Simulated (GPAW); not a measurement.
# Monolayer AlClO: surface electronic structure, part 3 of 4

Aim: the bands that angle-resolved photoemission would see on monolayer AlClO, and the vacuum level.

GPAW 26.7.0; DFT, PBEsol, PAW datasets of GPAW, plane waves, scalar-relativistic.

So far, gap on the k-mesh (eV): step 2 (the crystal that the slab is cut from) 3.41.

## Step 4: Layer-resolved bands, DOS and potential

The main run: bands along the zone's path, the DOS and the planar potential.

File run.py:

```python
import json
import numpy as np
from ase import Atoms
from ase.parallel import paropen
from gpaw import GPAW, PW, FermiDirac, Mixer, MixerDif, setup_paths

setup_paths.insert(0, '.')
atoms = Atoms(['Cl', 'Al', 'O', 'O', 'Al', 'Cl'],
              cell=[[3.050243, -0.0, 0.0], [0.0, 3.555158, 0.0], [0.0, 0.0, 19.602]],
              scaled_positions=[[0.5, 0.5, 0.630019], [-0.0, 0.5, 0.543817], [-0.0, 0.0, 0.520895], [0.5, 0.5, 0.479105], [0.5, -0.0, 0.456183], [-0.0, -0.0, 0.369981]],
              pbc=(True, True, True))
params = dict(mode=PW(500),
              xc='PBEsol',
              kpts={'size': (8, 8, 1), 'gamma': True},
              occupations=FermiDirac(0.02),
              nbands=-8,
              maxiter=200,
              txt='gs.txt',
              mixer=Mixer(0.05, 8, 80))
atoms.calc = calc = GPAW(**params)
atoms.get_potential_energy()
ef = calc.get_fermi_level()
nk, ns = len(calc.get_ibz_k_points()), calc.get_number_of_spins()
out = dict(free=atoms.get_potential_energy(force_consistent=True), ef=ef, nel=calc.get_number_of_electrons(), cell=atoms.cell[:], frac=atoms.get_scaled_positions(wrap=False),
           eig=[[calc.get_eigenvalues(k, s) for k in range(nk)] for s in range(ns)], forces=atoms.get_forces(apply_constraint=False))
out['v'] = calc.get_electrostatic_potential().mean(axis=(0, 1))
out['site_potential'] = calc.get_atomic_electrostatic_potentials()
dos = calc.dos(shift_fermi_level=False)
e = ef + np.arange(-30, 12, 0.05)
out['e'], out['dos'] = e - ef, dos.raw_dos(e, width=0.12)
kpts = [[0.5, 0.0, 0.0], [0.458333, 0.0, 0.0], [0.416667, 0.0, 0.0], [0.375, 0.0, 0.0], ..., [0.5, 0.041667, 0.0]]  # list cut here
bands = calc.fixed_density(kpts=kpts, symmetry='off', txt='bands.txt', convergence={'bands': -2})
out['band_e'] = [[bands.get_eigenvalues(k, s) for k in range(len(kpts))] for s in range(ns)]
bands.write('bands.gpw', mode='all')
with paropen('out.json', 'w') as f:
    json.dump(out, f, default=lambda a: a.tolist())
```

Command:

```console
$ gpaw-setup -f PBEsol Cl > setup.log
$ gpaw-setup -f PBEsol Al > setup.log
$ gpaw-setup -f PBEsol O > setup.log
$ OMP_NUM_THREADS=1 mpirun -n 4 gpaw python run.py > run.log
```

What it wrote:

```text
__  _  _
 | _ |_)|_||  |
 |__||  | ||/\| - 26.7.0

units:  Angstrom and eV
cores:  4
OpenMP: True

Versions:

Paths:

Git-hashes:

OMP_NUM_THREADS: 1

Environment variables:
  GPAW_CPUPY:          False
  GPAW_DEBUG:          False
  GPAW_MPI_BACKEND:    cgpaw
  GPAW_MPI_OPTIONS:    None
  GPAW_NO_C_EXTENSION: False
  GPAW_NO_GPU_MPI:     False
  GPAW_TRACE:          False
  GPAW_USE_GPUS:       False

Input parameters:
  mode=PW(ecut=500.0),
  kpts=MonkhorstPack(size=(8, 8, 1), gamma=True),
  maxiter=200,
  mixer=Pulay(name='pulay', nmaxold=8, beta=0.05, weight=80, sigma=0.015, g_ss=None),
  nbands=-8,
  occupations=Occupations(name='fermi-dirac', width=0.02, fixmagmom=False),
  xc=XC(name='PBEsol')

Diagonalizing LCAO Hamiltonian
Converting LCAO to pw mode
   .------.
  /|      |
 * |      |
 | |      |
 | |      |
 | |      |
 | |      |
 | |      |
 | |      |
 | |      |
 | |  Cl  |
 | |      |
 |Al      |
 O |      |
 | |  O   |
 | | Al   |
 | |      |
 Cl|      |
 | |      |
 | |      |
 | |      |
 | |      |
 | |      |
 | |      |
 | .------.
 |/      /
 *------*

Atoms  # Å, Bohr magnetons
|   | symbol |        x |        y |         z |    initial magnetic moments |
|---|--------|----------|----------|-----------|-----------------------------|
| 0 |     Cl | 1.525122 | 1.777579 | 12.349632 | ( 0.0000,  0.0000,  0.0000) |
| 1 |     Al | 0.000000 | 1.777579 | 10.659901 | ( 0.0000,  0.0000,  0.0000) |
| 2 |      O | 0.000000 | 0.000000 | 10.210584 | ( 0.0000,  0.0000,  0.0000) |
| 3 |      O | 1.525122 | 1.777579 |  9.391416 | ( 0.0000,  0.0000,  0.0000) |
| 4 |     Al | 1.525122 | 0.000000 |  8.942099 | ( 0.0000,  0.0000,  0.0000) |
| 5 |     Cl | 0.000000 | 0.000000 |  7.252368 | ( 0.0000,  0.0000,  0.0000) |

Unit cell  # Å
| periodic |        x |         y |         z |   lengths |    angles |
|----------|----------|-----------|-----------|-----------|-----------|
|      yes | 3.050243 | -0.000000 |  0.000000 |  3.050243 | 90.000000 |
|      yes | 0.000000 |  3.555158 |  0.000000 |  3.555158 | 90.000000 |
|      yes | 0.000000 |  0.000000 | 19.602000 | 19.602000 | 90.000000 |

Number of symmetries: 4
Symmetry operations  # r_c * U_cc + t_c -> r_c
|   | kind |            matrix            |
|---|------|------------------------------|
| 0 |  E   |  1, 0, 0,  0, 1, 0,  0, 0, 1 |
| 1 |  σ   |  1, 0, 0,  0,-1, 0,  0, 0, 1 |
| 2 |  σ   | -1, 0, 0,  0, 1, 0,  0, 0, 1 |
| 3 |  C2  | -1, 0, 0,  0,-1, 0,  0, 0, 1 |

BZ-sampling:
  Number of BZ points: 64
  Number of IBZ points: 25

  Monkhorst-Pack size: [8, 8, 1]
  Monkhorst-Pack shift: [0.0625, 0.0625, 0.0]

K-points  # in reciprocal-cell coordinates
|     |                                coordinates |     weight |
|-----|--------------------------------------------|------------|
|   0 | (  0.00000000,   0.00000000,   0.00000000) | 0.01562500 |
|   1 | (  0.00000000,   0.12500000,   0.00000000) | 0.03125000 |
|   2 | (  0.00000000,   0.25000000,   0.00000000) | 0.03125000 |
|   3 | (  0.00000000,   0.37500000,   0.00000000) | 0.03125000 |
|   4 | (  0.00000000,   0.50000000,   0.00000000) | 0.01562500 |
|   5 | (  0.12500000,   0.00000000,   0.00000000) | 0.03125000 |
|   6 | (  0.12500000,   0.12500000,   0.00000000) | 0.06250000 |
|   7 | (  0.12500000,   0.25000000,   0.00000000) | 0.06250000 |
|   8 | (  0.12500000,   0.37500000,   0.00000000) | 0.06250000 |
|   9 | (  0.12500000,   0.50000000,   0.00000000) | 0.03125000 |
| ... |                                            |            |
|  24 | (  0.50000000,   0.50000000,   0.00000000) | 0.01562500 |

Plane wave coefficients: 5459
Cutoff: 500.0 eV

Spin-components: 1 (collinear spins)
Bands:           24
Projectors:      30
Spin-degeneracy: 2
Datatype:        complex128

  Storage: CPU
  Wave functions: 52_272_000 bytes (13_068_000 per core)
  Projectors: 65_340_000 bytes (16_335_000 per core)

Parallelization:
  kpt:    4
  domain: 1
  band:   1

Density:
  Valence electrons: 32.0
  Components: 1
  Grid points: [ 16  20 105]
  Charge: 0.0  # |e|

Potential:
  Grid points: [ 16  20 105]

species:
  Cl:
    name:    Chlorine
    Z:       17.0
    valence: 7
    core:    10
    charge:  0.0  # [|e|]
    compensation charges:
      type: gauss
      rc: 0.25  # [Å]
      lmax: 2
    cutoffs:
      filter: 1.40  # [Å]
      core: 1.49  # [Å]
    projectors
    | kind |    occ | energy [eV] | rcut [Å] |
    |------|--------|-------------|----------|
    |   3s |  2.000 |     -20.615 |    0.794 |
    |   3p |  5.000 |      -8.561 |    0.794 |
    |    s |        |       6.597 |    0.794 |
    |    p |        |      18.651 |    0.794 |
    |    d |        |       0.000 |    0.794 |

    Using partial waves for Cl as LCAO basis

  Al:
    name:    Aluminium
    Z:       13.0
    valence: 3
    core:    10
    charge:  0.0  # [|e|]
    compensation charges:
      type: gauss
      rc: 0.34  # [Å]
      lmax: 2
    cutoffs:
      filter: 1.91  # [Å]
      core: 2.36  # [Å]
    projectors
    | kind |    occ | energy [eV] | rcut [Å] |
    |------|--------|-------------|----------|
    |   3s |  2.000 |      -7.715 |    1.085 |
    |   3p |  1.000 |      -2.689 |    1.085 |
    |    s |        |      19.497 |    1.085 |
    |    p |        |      24.522 |    1.085 |
    |    d |        |       0.000 |    1.085 |

    Using partial waves for Al as LCAO basis

  O:
    name:    Oxygen
    Z:       8.0
    valence: 6
    core:    2
    charge:  0.0  # [|e|]
    compensation charges:
      type: gauss
      rc: 0.21  # [Å]
      lmax: 2
    cutoffs:
      filter: 1.17  # [Å]
      core: 0.83  # [Å]
    projectors
    | kind |    occ | energy [eV] | rcut [Å] |
    |------|--------|-------------|----------|
    |   2s |  2.000 |     -23.808 |    0.688 |
    |   2p |  4.000 |      -8.972 |    0.598 |
    |    s |        |       3.404 |    0.688 |
    |    p |        |      18.239 |    0.598 |
    |    d |        |       0.000 |    0.619 |

    Using partial waves for O as LCAO basis

Reference energy: -42320.397705  # eV

eigensolver:
  PPCG
  Converge bands: occupied
  niter=2

density mixing:
  Pulay-Mixer
  Linear mixing parameters: 0.05
  Old densities: 8
  Fourier metric: weight=80, sigma=0.015

occupation numbers:
  Fermi-Dirac:
    width: 0.0200  # eV

poisson solver:
  ecut: 4000.0  # eV

xc functional:
  name: PBEsol with 2 nearest neighbor stencil

Initialization done in: 1.338 s

convergence criteria:
- Maximum [total energy] change in last 3 cyles: 0.0005 eV / valence electron
- Maximum integral of absolute [dens]ity change: 0.0001 electrons / valence electron
- Maximum integral of absolute [eigenst]ate change: 4e-08 eV^2 / valence electron
maximum number of iterations: 200

SCF iterations
|iter     |     time |      energy | eigst |  dens |
|---------|----------|-------------|-------|-------|
|iter:   1|       0s |  -39.047921 | -0.14 |       |
|iter:   2|       2s |  -38.323600 | -1.84 | -0.89 |
|iter:   3|       3s |  -36.280580 | -1.22 | -0.94 |
|iter:   4|       4s |  -36.263731 | -3.12 | -1.29 |
|iter:   5|       6s |  -36.251405 | -2.28 | -1.33 |
|iter:   6|       7s |  -36.242244 | -3.32 | -1.66 |
|iter:   7|       8s |  -36.250378c| -3.30 | -1.79 |
|iter:   8|      10s |  -36.249552c| -3.98 | -2.49 |
|iter:   9|      11s |  -36.248957c| -4.53 | -2.69 |
|iter:  10|      13s |  -36.248974c| -5.63 | -3.12 |
|iter:  11|      14s |  -36.248951c| -5.66 | -3.34 |
|iter:  12|      15s |  -36.248950c| -7.35 | -3.87 |
|iter:  13|      17s |  -36.248950c| -7.00 | -3.93 |
|iter:  14|      18s |  -36.248950c| -7.72c| -4.42c|

Converged in 14 steps
SCF loop duration: 19.061 s (1.361 s/step)
Energy contributions relative to reference atoms: (reference = -42320.397705)

Energy contributions:
  Kinetic:          41.559695
  Coulomb:         -35.404267
  Zero:              0.067752
  External:          0.000000
  Xc:              -42.472130
  Entropy:          -0.000000
  Spinorbit:         0.000000
  ----------------------------
  Free energy:     -36.248950
  Extrapolated:    -36.248950

dipole moment: (-25.167683, -29.333758, 0.000018)  # |e|*Ang

Fermi level: -0.992
Eigenvalues  # (at kpt = [0.000, 0.000, 0.000])
| band index |      eig [eV] | occ [0-2] |
|------------|---------------|-----------|
|          0 |       -22.603 |     2.000 |
|        ... |               |           |
|          8 |        -5.958 |     2.000 |
|          9 |        -5.398 |     2.000 |
|         10 |        -4.400 |     2.000 |
|         11 |        -4.018 |     2.000 |
|         12 |        -3.839 |     2.000 |
|         13 |        -3.732 |     2.000 |
|         14 |        -3.363 |     2.000 |
|         15 |        -3.326 |     2.000 |
|         16 |         2.779 |     0.000 |
|         17 |         3.783 |     0.000 |
|         18 |         4.163 |     0.000 |
|         19 |         4.229 |     0.000 |
|         20 |         4.798 |     0.000 |
|         21 |         5.265 |     0.000 |
|         22 |         5.538 |     0.000 |
|         23 |         6.200 |     0.000 |

Gap: 6.062 eV
Transition (v -> c):
  (s=0, k=20, n=15, [0.50, 0.00, 0.00]) -> (s=0, k=0, n=16, [0.00, 0.00, 0.00])
Direct/indirect transitions are different
Direct gap: 6.105 eV
Transition at: (s=0, k=0, n=15, [0.00, 0.00, 0.00])

Forces  # eV/Ang
|       x |       y |        z |
|---------|---------|----------|
| 0.00000 | 0.00000 |  0.00903 |  # Cl   0
| 0.00000 | 0.00000 | -0.02363 |  # Al   1
| 0.00000 | 0.00000 |  0.00124 |  # O    2
| 0.00000 | 0.00000 | -0.00124 |  # O    3
| 0.00000 | 0.00000 |  0.02363 |  # Al   4
| 0.00000 | 0.00000 | -0.00903 |  # Cl   5

Force computation time: 0.234  # s

timing:  # [seconds]
  Total:  82.175  # ━━━━━━━━━━━━━━━━━━━━━━━━━━━━━━━━━━━━━━━━━━━━━━━━━━━━━━━━━
  Init:    0.855  # ╸
  SCF:    19.061  # ━━━━━━━━━━━━━
  Forces:  0.235  #

Max RSS: 303.465  # MiB
```

The job ended after 84 s (4 MPI ranks of Arm Neoverse V1, shared host; 5.6 min of CPU time).

Numbers from this step:

```
Fermi energy      : -0.9924 eV
gap on the k-mesh : 6.062 eV
```

A(k,E), total over k along the path and E. Zero: valence-band maximum.

Ten even steps from '_' (0.0 eV⁻¹) to '@' (4.9 eV⁻¹), each cell a mean:
```
____::==++==++++++++++++##**--::______--%%**==++++..________
====--::::::--====------..______________..==##**++++========
....______::::....::::______________________________..::::..
____________..::::__________________________________________
____________________________________________________________
____________________________________________________________
____________________________________________________________
____________________________________________________________
____________________________________________________________
____________________________________________________________
____________________________________________________________
____________________________________________________________
....__________................__________________________....
====++++++++@@@@%%**++++++++==++--________________..--++++==
..::----++%%######%%##++========****++**************--......
============....::==**++==--::::==@@####@@%%##%%%%%%**++++++
++--::====--------....==**##%%%%%%##@@==::------::--==++++++
..::==++==--====----------++==--::..::--____________________
__::--::::--::::----::------==++--____--==::--++++++++++..__
++--::====::::::::----::::..____::++++++##@@##==..____..==++
####++..__________..----..____________________::++++--..--**
++++====--::::::::..____..::________________________::**%%**
```
Columns: k along the path (Å⁻¹) from 0 to 3.83 (not evenly spaced); rows upwards: E (eV) from -5.41 to 7.99.

A(k,E), top over k along the path and E. Zero: valence-band maximum.

Ten even steps from '_' (0.00 eV⁻¹) to '@' (1.91 eV⁻¹), each cell a mean:
```
____..====--::::::----==++==::..______::##**==++++..________
----::......--------::::__________________--++====----::::::
..________....__......______________________________........
______________....__________________________________________
____________________________________________________________
____________________________________________________________
____________________________________________________________
____________________________________________________________
____________________________________________________________
____________________________________________________________
____________________________________________________________
____________________________________________________________
::....________..................________________________..::
++++********@@@@%%##******++++**--________________..==****++
..::::::--****++++**++==--------**++========++++****==......
--::::..--==......----::........::**----********++++==------
::::::----____________--==++++++++**@@++::::::....__....::::
__..::::::::::....::::::::::........::--____________________
____..::............______..::::..____--==....::------::____
__..::::..__________..__..________....::--****--..______..__
==--::______________....______________________::==--::....==
::..______........__________________________________::----::
```
Columns: k along the path (Å⁻¹) from 0 to 3.83 (not evenly spaced); rows upwards: E (eV) from -5.41 to 7.99.

A(k,E), middle over k along the path and E. Zero: valence-band maximum.

Ten even steps from '0' (0.00 eV⁻¹) to '9' (2.51 eV⁻¹), each cell a mean:
```
001111322222332100013211100000
221110011011000000000222222222
100001100110000000000000000111
000000011000000000000000000000
000000000000000000000000000000
000000000000000000000000000000
000000000000000000000000000000
000000000000000000000000000000
000000000000000000000000000000
000000000000000000000000000000
000000000000000000000000000000
000000000000000000000000000000
000000000000000000000000000000
000001222110000000000000000000
112246555564333333444554321001
334431111456631148887545775333
531224444212368873211222347765
124542443211366410000000000000
044123213445534540011244444520
832554454553310036666642000169
686200000134100000000001332125
667643222200230000000000001596
```
Columns: k along the path (Å⁻¹) from 0 to 3.83 (not evenly spaced); rows upwards: E (eV) from -5.41 to 7.99.

Peaks of A(k,E) at the labelled points: for each region the eleven nearest the zero at most, each over 6 % of that point's highest, and the highest may be left out; weight and spread sum the levels within three half widths or 0.3 eV, so near peaks share levels. Peaks of the spectral function, the first 40 of 83 rows:

| point | weight on | E (eV) | A (1/eV) | weight near the peak | rms spread of levels (eV) |
| --- | --- | --- | --- | --- | --- |
| X | total | -5.23 | 6.571 | 2 | 0 |
| X | total | -4.57 | 6.761 | 2 | 0 |
| X | total | -4.07 | 6.682 | 2 | 0 |
| X | total | -2.19 | 6.46 | 2 | 0 |
| X | total | -1.27 | 6.493 | 2 | 0 |
| X | total | -0.01 | 6.369 | 2 | 0 |
| X | total | 6.87 | 6.358 | 2 | 0 |
| X | top | -5.23 | 1.049 | 0.315 | 0 |
| X | top | -4.57 | 1.923 | 0.596 | 0 |
| X | top | -2.19 | 1.346 | 0.415 | 0 |
| X | top | -1.27 | 1.892 | 0.583 | 0 |
| X | top | -0.01 | 3.059 | 0.965 | 0 |
| X | top | 6.87 | 1.796 | 0.565 | 0 |
| X | middle | -5.23 | 3.938 | 1.206 | 0 |
| X | middle | -4.57 | 2.551 | 0.699 | 0 |
| X | middle | -4.07 | 6.26 | 1.928 | 0 |
| X | middle | -2.19 | 3.438 | 1.069 | 0 |
| X | middle | -1.27 | 2.263 | 0.695 | 0 |
| X | middle | 6.87 | 1.774 | 0.558 | 0 |
| Γ | total | -5.27 | 3.21 | 1 | 0 |
| Γ | total | -3.81 | 3.282 | 1 | 0 |
| Γ | total | -3.03 | 3.544 | 1 | 0 |
| Γ | total | -2.67 | 3.582 | 1 | 0 |
| Γ | total | -2.11 | 3.413 | 1 | 0 |
| Γ | total | -1.11 | 3.666 | 1 | 0 |
| Γ | total | -0.71 | 4.708 | 3 | 0.118 |
| Γ | total | -0.53 | 5.923 | 3 | 0.118 |
| Γ | total | -0.07 | 6.583 | 2 | 0.019 |
| Γ | total | 6.07 | 3.238 | 1 | 0 |
| Γ | total | 7.07 | 3.608 | 1 | 0 |
| Γ | top | -5.27 | 0.556 | 0.173 | 0 |
| Γ | top | -3.03 | 1.115 | 0.339 | 0 |
| Γ | top | -2.69 | 0.411 | 0.096 | 0 |
| Γ | top | -2.11 | 0.296 | 0.077 | 0 |
| Γ | top | -1.11 | 1.124 | 0.313 | 0 |
| Γ | top | -0.53 | 2.462 | 1.008 | 0.087 |
| Γ | top | -0.07 | 2.831 | 0.867 | 0.018 |
| Γ | top | 6.07 | 0.91 | 0.281 | 0 |
| Γ | top | 7.07 | 1.325 | 0.391 | 0 |
| Γ | top | 7.49 | 1.123 | 0.355 | 0.032 |

From the valence-band maximum. The planar mean, electrostatic potential by z:

| z (Å) | planar mean, electrostatic potential (eV) |
| --- | --- |
| 0.0 | 7.68 |
| 0.5 | 7.68 |
| 1.0 | 7.68 |
| 1.5 | 7.68 |
| 2.0 | 7.68 |
| 2.5 | 7.68 |
| 3.0 | 7.68 |
| 3.5 | 7.68 |
| 4.0 | 7.68 |
| 4.5 | 7.68 |
| 5.0 | 7.66 |
| 5.5 | 7.59 |
| 6.0 | 7.14 |
| 6.5 | 4.56 |
| 7.0 | -6.49 |
| 7.5 | -7.26 |
| 8.0 | 1.24 |
| 8.5 | -2.53 |
| 9.0 | -9.78 |
| 9.5 | -10.2 |
| 10.0 | -8.01 |
| 10.5 | -10.9 |
| 11.0 | -4.15 |
| 11.5 | 1.25 |
| 12.0 | -4.47 |
| 12.5 | -9.42 |
| 13.0 | 3.28 |
| 13.5 | 6.91 |
| 14.0 | 7.55 |
| 14.5 | 7.66 |
| 15.0 | 7.68 |
| 15.5 | 7.68 |
| 16.0 | 7.68 |
| 16.5 | 7.68 |
| 17.0 | 7.68 |
| 17.5 | 7.68 |
| 18.0 | 7.68 |
| 18.5 | 7.68 |
| 19.0 | 7.68 |
| 19.5 | 7.68 |

(Continued in part 4 of 4.)

[Logs are printed without paths, hosts, clocks, repeated set-up lines and the standing remarks that a program may print on its own settings, such as how far it seeks lower states.]

[Hosts, paths, dates, database ids (printed as entryN), source tags and the programs' standing remarks are cut or masked in the printed files.]

[Maps of the electrostatic potential energy from the unnamed code leave out the sawtooth potential of an applied field or a dipole correction, so their vacuum need not be flat; work functions include it.]
